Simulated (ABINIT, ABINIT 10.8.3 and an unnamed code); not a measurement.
## NaHO (P4/nmm): one GW calculation in two programs

At matched settings, how closely do two programs agree for NaHO (P4/nmm)?

Main program and level: ABINIT 10.8.3 and the unnamed code; LDA and many-body steps on it, plane waves.

This is a report of a sequence of runs, with most program output left out.

**1. Starting point**

It takes space group P4/nmm (No. 129, tetragonal). Conventional cell: a = 4.410 Å, b = 4.410 Å, c = 3.215 Å, α = 90.00°, β = 90.00°, γ = 90.00°. Nearest to Na lie 4 O at 2.33 Å. Nearest to H lie 1 O at 0.97 Å. Nearest to O lie 2 H at 0.97 to 2.25 Å and 4 Na at 2.33 Å. Farther neighbours and most contacts between anions are not listed.

The cell and positions are those that the Materials Project relaxed with its own functionals (PBE, PBE+U or r2SCAN), kept fixed.

**2. Empty states on the mesh, 2×2×4 mesh, 127 bands**

This step: ABINIT 10.8.3; DFT, LDA, plane waves, norm-conserving pseudopotentials.

The sums over transitions need many empty states on a uniform mesh; this step solves for them.

The input, run.abi:

```
acell 3*1.0 Angstrom
rprim 
  4.410346716200 0.000000000000 0.000000000000
  0.000000000000 4.410346716200 0.000000000000
  0.000000000000 0.000000000000 3.215392708200
ntypat 3
znucl 11 1 8
natom 6
typat 1 1 2 2 3 3
xred 
  0.000000000000 0.000000000000 0.000000000000
  0.500000000000 0.500000000000 0.000000000000
  0.000000000000 0.500000000000 0.535675870000
  0.500000000000 0.000000000000 0.464324130000
  0.000000000000 0.500000000000 0.235235840000
  0.500000000000 0.000000000000 0.764764160000
pp_dirpath "pseudos"
pseudos "Na.upf, H.upf, O.upf"
ecut 38
ngkpt 2 2 4
nshiftk 1
shiftk 0 0 0
kptopt 1
chksymbreak 0
iscf -2
irdden 1
istwfk *1
nband 127
nbdbuf 10
tolwfr 1e-09
nstep 60
prtvol 0
indata_prefix "in"
outdata_prefix "out"
tmpdata_prefix "tmp"
```

On the command line:

```console
$ OMP_NUM_THREADS=1 mpirun -n 4 abinit run.abi > log
```

This step gave:

| Item | Value |
| --- | --- |
| gap | 3.194 eV |
| k of the valence top | 0.5, 0.5, 0 |
| k of the conduction bottom | 0, 0, 0 |
| least direct gap | 3.241 eV |
| k points computed | 9 |
| lowest point of the top converged band, above the valence top | 73.4424 eV |

On this mesh the gap is 3.194 eV.

The density comes from a self-consistent run that is not shown.

**3. Screening, 2×2×4 mesh, 57 bands, screening to 114.3 eV**

The RPA dielectric matrix is built and inverted for each q.

This step: RPA screening on LDA, plane waves, norm-conserving pseudopotentials.

run.abi: that of step 2 with these lines changed.

```diff
@@ -24,10 +24,11 @@
 chksymbreak 0
-iscf -2
-irdden 1
 istwfk *1
-nband 127
-nbdbuf 10
-tolwfr 1e-09
-nstep 60
-prtvol 0
+occopt 1
+irdwfk 1
+optdriver 3
+nband 57
+ecuteps 4.2
+inclvkb 2
+awtr 1
+symchi 1
 indata_prefix "in"
```

Numbers from this step:

* ε∞ with local fields, on this mesh, along the program's q direction: 2.344
* the same without local fields: 2.561
* plasma frequency: 26.56 eV
* plane waves in the screening matrix: 161

Local fields lower ε∞ by 8 %. On a Γ-centred mesh this coarse the value itself is usually too large, while a short band sum pulls it down.

**4. ABINIT, norm-conserving, Godby-Needs plasmon pole**

The self-energy is evaluated for the states that the input lists, and the levels follow from it, in one-shot runs by the linearised quasiparticle equation.

This step: G0W0 on LDA, plane waves, norm-conserving pseudopotentials.

run.abi: that of step 3 with these lines changed.

```diff
@@ -27,8 +27,17 @@
 irdwfk 1
-optdriver 3
+optdriver 4
 nband 57
+gwcalctyp 0
+ecutsigx 38
+symsigma 1
+nkptgw 2
+kptgw 
+  0.5000000000 0.5000000000 0.0000000000
+  0.0000000000 0.0000000000 0.0000000000
+bdgw 
+  15 18
+  15 18
 ecuteps 4.2
-inclvkb 2
-awtr 1
-symchi 1
+irdscr 1
+ppmodel 1
 indata_prefix "in"
```

This step gave:

* G0W0 gap on the points computed: 6.171 eV
* starting gap on the mesh: 3.194 eV
* k of the valence top: 0.5, 0.5, 0
* k of the conduction bottom: 0, 0, 0
* Z at the valence top: 0.796
* Z at the conduction bottom: 0.87
* least direct G0W0 gap on the computed points: 6.243 eV

The gap on the mesh goes from 3.19 eV to 6.17 eV, a correction of +2.98 eV.

**5. Screening, 2×2×4 mesh, 57 bands, screening to 114.3 eV**

This step: RPA screening on LDA, plane waves, norm-conserving pseudopotentials.

run.abi: that of step 4 with these lines changed.

```diff
@@ -27,17 +27,14 @@
 irdwfk 1
-optdriver 4
+optdriver 3
 nband 57
-gwcalctyp 0
-ecutsigx 38
-symsigma 1
-nkptgw 2
-kptgw 
-  0.5000000000 0.5000000000 0.0000000000
-  0.0000000000 0.0000000000 0.0000000000
-bdgw 
-  15 18
-  15 18
 ecuteps 4.2
-irdscr 1
-ppmodel 1
+inclvkb 2
+awtr 1
+symchi 1
+gwcalctyp 2
+nfreqre 16
+freqremax 40 eV
+nfreqim 8
+spmeth 1
+nomegasf 120
 indata_prefix "in"
```

This step gave:

* ε∞ with local fields, on this mesh, along the program's q direction: 2.352
* the same without local fields: 2.569
* plasma frequency: 26.56 eV
* plane waves in the screening matrix: 161

**6. ABINIT, norm-conserving, contour deformation**

This step: G0W0 on LDA, plane waves, norm-conserving pseudopotentials.

run.abi: that of step 5 with these lines changed.

```diff
@@ -27,14 +27,16 @@
 irdwfk 1
-optdriver 3
+optdriver 4
 nband 57
+gwcalctyp 2
+ecutsigx 38
+symsigma 1
+nkptgw 2
+kptgw 
+  0.5000000000 0.5000000000 0.0000000000
+  0.0000000000 0.0000000000 0.0000000000
+bdgw 
+  15 18
+  15 18
 ecuteps 4.2
-inclvkb 2
-awtr 1
-symchi 1
-gwcalctyp 2
-nfreqre 16
-freqremax 40 eV
-nfreqim 8
-spmeth 1
-nomegasf 120
+irdscr 1
 indata_prefix "in"
```

This step gave:

```
G0W0 gap on the points computed              : 6.104 eV
starting gap on the mesh                     : 3.194 eV
k of the valence top                         : 0.5, 0.5, 0
k of the conduction bottom                   : 0, 0, 0
Z at the valence top                         : 0.762
Z at the conduction bottom                   : 0.845
least direct G0W0 gap on the computed points : 6.174 eV
```

Against G0W0 in ABINIT (2×2×4 mesh, 57 bands, screening to 114.3 eV, Godby-Needs plasmon pole), the gap moves by −0.067 eV.

**7. The unnamed code, norm-conserving, Godby-Needs plasmon pole**

This step: unnamed code; G0W0 on LDA, plane waves, norm-conserving pseudopotentials.

G0W0 replaces the xc potential by the self-energy, built once from these orbitals. Only a window of levels is corrected, while the sums run over the empty bands that the input names.

The input, input.yaml:

```yaml
crystal:
  lattice:
    - [4.4103467162, 0.0, 0.0]
    - [0.0, 4.4103467162, 0.0]
    - [0.0, 0.0, 3.2153927082]
  atoms:
    - { symbol: Na, position: [0.0, 0.0, 0.0] }
    - { symbol: Na, position: [0.5, 0.5, 0.0] }
    - { symbol: H, position: [0.0, 0.5, 0.53567587] }
    - { symbol: H, position: [0.5, 0.0, 0.46432413] }
    - { symbol: O, position: [0.0, 0.5, 0.23523584] }
    - { symbol: O, position: [0.5, 0.0, 0.76476416] }
kpoints:
  mp_grid: { grid: [2, 2, 4] }
hamiltonian:
  xc: lda
  pseudopotentials: { kind: nc, accuracy: standard }
scf:
  occupations: { method: fixed }
gw:
  n_empty_bands: 41
  ecut_chi: 114.29
  qp_bands: [v2, c2]
  qp_kpoints: [[0.5, 0.5, 0.0], [0.0, 0.0, 0.0]]
  screening: { model: godby_needs }
  pair_densities: pseudo
  plasmon_pole_fit_frequency: 26.5609
basis:
  ecutwfc: 1034.03
```

On the command line:

```console
$ dft run input.yaml --threads 4 --pin off --max-ram 7372MiB --backend cpu --events-out ev --progress --plain --runs-dir out
```

Wall time 2.9 s (4 threads); peak memory 0.41 GiB.

Numbers from this step:

```yaml
g0w0_gap_on_the_points_computed: 6.081 eV
starting_gap_on_the_mesh: 3.183 eV
z_at_the_valence_top: 0.7872
z_at_the_conduction_bottom: 0.8596
k_of_the_valence_top: -0.5, -0.5, 0
k_of_the_conduction_bottom: 0, 0, 0
gap_by_the_linearised_equation: 6.107 eV
```

Against G0W0 in ABINIT (2×2×4 mesh, 57 bands, screening to 114.3 eV, Godby-Needs plasmon pole), the gap moves by −0.090 eV.

**8. The unnamed code, PAW, contour deformation**

This step: G0W0 on LDA, plane waves, PAW.

input.yaml: that of step 7 with these lines changed.

```diff
@@ -16,3 +16,2 @@
   xc: lda
-  pseudopotentials: { kind: nc, accuracy: standard }
 scf:
@@ -24,6 +23,2 @@
   qp_kpoints: [[0.5, 0.5, 0.0], [0.0, 0.0, 0.0]]
-  screening: { model: godby_needs }
-  pair_densities: pseudo
-  plasmon_pole_fit_frequency: 26.5609
-basis:
-  ecutwfc: 1034.03
+  screening: { model: contour_deformation }
```

It took 1.7 s on 4 threads; peak memory 0.3 GiB.

Numbers from this step:

```yaml
g0w0_gap_on_the_points_computed: 5.784 eV
starting_gap_on_the_mesh: 3.174 eV
z_at_the_valence_top: 0.7484
z_at_the_conduction_bottom: 0.8308
k_of_the_valence_top: -0.5, -0.5, 0
k_of_the_conduction_bottom: 0, 0, 0
gap_by_the_linearised_equation: 5.866 eV
```

Against G0W0 in ABINIT (2×2×4 mesh, 57 bands, screening to 114.3 eV, contour deformation), the gap moves by −0.320 eV.

**9. The unnamed code, norm-conserving, contour deformation**

This step: G0W0 on LDA, plane waves, norm-conserving pseudopotentials.

input.yaml: that of step 8 with these lines changed.

```diff
@@ -16,2 +16,3 @@
   xc: lda
+  pseudopotentials: { kind: nc, accuracy: standard }
 scf:
@@ -24 +25,4 @@
   screening: { model: contour_deformation }
+  pair_densities: pseudo
+basis:
+  ecutwfc: 1034.03
```

Elapsed: 3.1 s, on 4 threads; peak memory 0.41 GiB.

Numbers from this step:

| Quantity | Value |
| --- | --- |
| G0W0 gap on the points computed | 5.939 eV |
| starting gap on the mesh | 3.183 eV |
| k of the valence top | -0.5, -0.5, 0 |
| k of the conduction bottom | 0, 0, 0 |
| gap by the linearised equation | 6.027 eV |

Against G0W0 in ABINIT (2×2×4 mesh, 57 bands, screening to 114.3 eV, contour deformation), the gap moves by −0.165 eV.

**10. Side by side**

Times are wall times on the hardware named with each run, good to a factor of about two.

```
                                              run   mesh  bands  screening cutoff (eV)  DFT gap (eV)  gap on the mesh (eV)  direct (eV)  ε∞ used   time
ABINIT, norm-conserving, Godby-Needs plasmon pole  2×2×4     57                  114.3         3.194                 6.171        6.243     2.34      -
     ABINIT, norm-conserving, contour deformation  2×2×4     57                  114.3         3.194                 6.104        6.174     2.35      -
unnamed code, norm-conserving, Godby-Needs plasmon pole  2×2×4     57                 114.29         3.183                 6.081            -     2.52  2.9 s
                unnamed, PAW, contour deformation  2×2×4     57                 114.29         3.174                 5.784            -     2.53  1.7 s
    unnamed, norm-conserving, contour deformation  2×2×4     57                 114.29         3.183                 5.939            -     2.52  3.1 s
```

**11. What came out**

```yaml
abinit_norm_conserving_godby_needs_plasmon_pole: 6.171 eV
abinit_norm_conserving_contour_deformation: 6.104 eV
dft_norm_conserving_godby_needs_plasmon_pole: 6.081 eV
dft_paw_contour_deformation: 5.784 eV
dft_norm_conserving_contour_deformation: 5.939 eV
known_limits: not at the basis limit; coarse k mesh
```

In words: unnamed code, norm-conserving, Godby-Needs plasmon pole lies −0.090 eV from ABINIT, norm-conserving, Godby-Needs plasmon pole; the starts differ by −0.012 eV and the shifts by −0.078 eV. The unnamed code solves the quasiparticle equation for its root while ABINIT linearises it; linearised, the unnamed code gives 6.107 eV, −0.064 eV from ABINIT. The unnamed code, PAW, contour deformation lies −0.320 eV from ABINIT, norm-conserving, contour deformation; the starts differ by −0.021 eV and the shifts by −0.299 eV. The unnamed code solves the quasiparticle equation for its root while ABINIT linearises it; linearised, the unnamed code gives 5.866 eV, −0.238 eV from ABINIT. The unnamed code, norm-conserving, contour deformation lies −0.165 eV from ABINIT, norm-conserving, contour deformation; the starts differ by −0.012 eV and the shifts by −0.154 eV. The unnamed code solves the quasiparticle equation for its root while ABINIT linearises it; linearised, the unnamed code gives 6.027 eV, −0.077 eV from ABINIT. Rows with PAW differ in potentials and in the treatment of core-valence exchange; only pairs with norm-conserving files and the same frequency model test the programs themselves. The unnamed code builds its density on the GW mesh itself and its time holds the whole chain; ABINIT read a density from a denser mesh. Bands and cutoff are finite, so the gap is not at the basis limit. The miss can reach some tenths of an eV and take either sign; the mesh is an error of its own. In the G0W0 runs levels were corrected at 2 k points alone, so a gap called «on the mesh» is the least over those, and an edge elsewhere would be missed. Mesh or cutoff lie under what a gap needs, so these runs test behaviour and cost; their gaps are not to be quoted. The 2×2×4 mesh is coarse for this cell (its supercell is 9 Å along the shortest edge). The RPA ε∞ on it, from the LDA start, is 2.30 and 2.64; such meshes misread the long-range screening, most where the gap is narrow.

[Paths, hosts, dates, memory and timing lines, banners, echoed tables and standing remarks are left out of the program output.]

[Logs are printed without paths, hosts, clocks, repeated set-up lines and the standing remarks that a program may print on its own settings, such as how far it seeks lower states.]

[Runs of the session that timed out or met a known fault of the program may be left out.]

[Hosts, paths, dates, database ids (printed as entryN), source tags and the programs' standing remarks are cut or masked in the printed files.]

[G0W0 gaps are taken among the corrected bands and points alone; a level outside them can change the order at an edge.]

[Where the unnamed code stands beside ABINIT at settings called matched, ABINIT's density can come from a denser mesh and the files from another edition; pairs whose starting gaps differed by over 0.03 eV were left out, so agreement reads better than it is.]
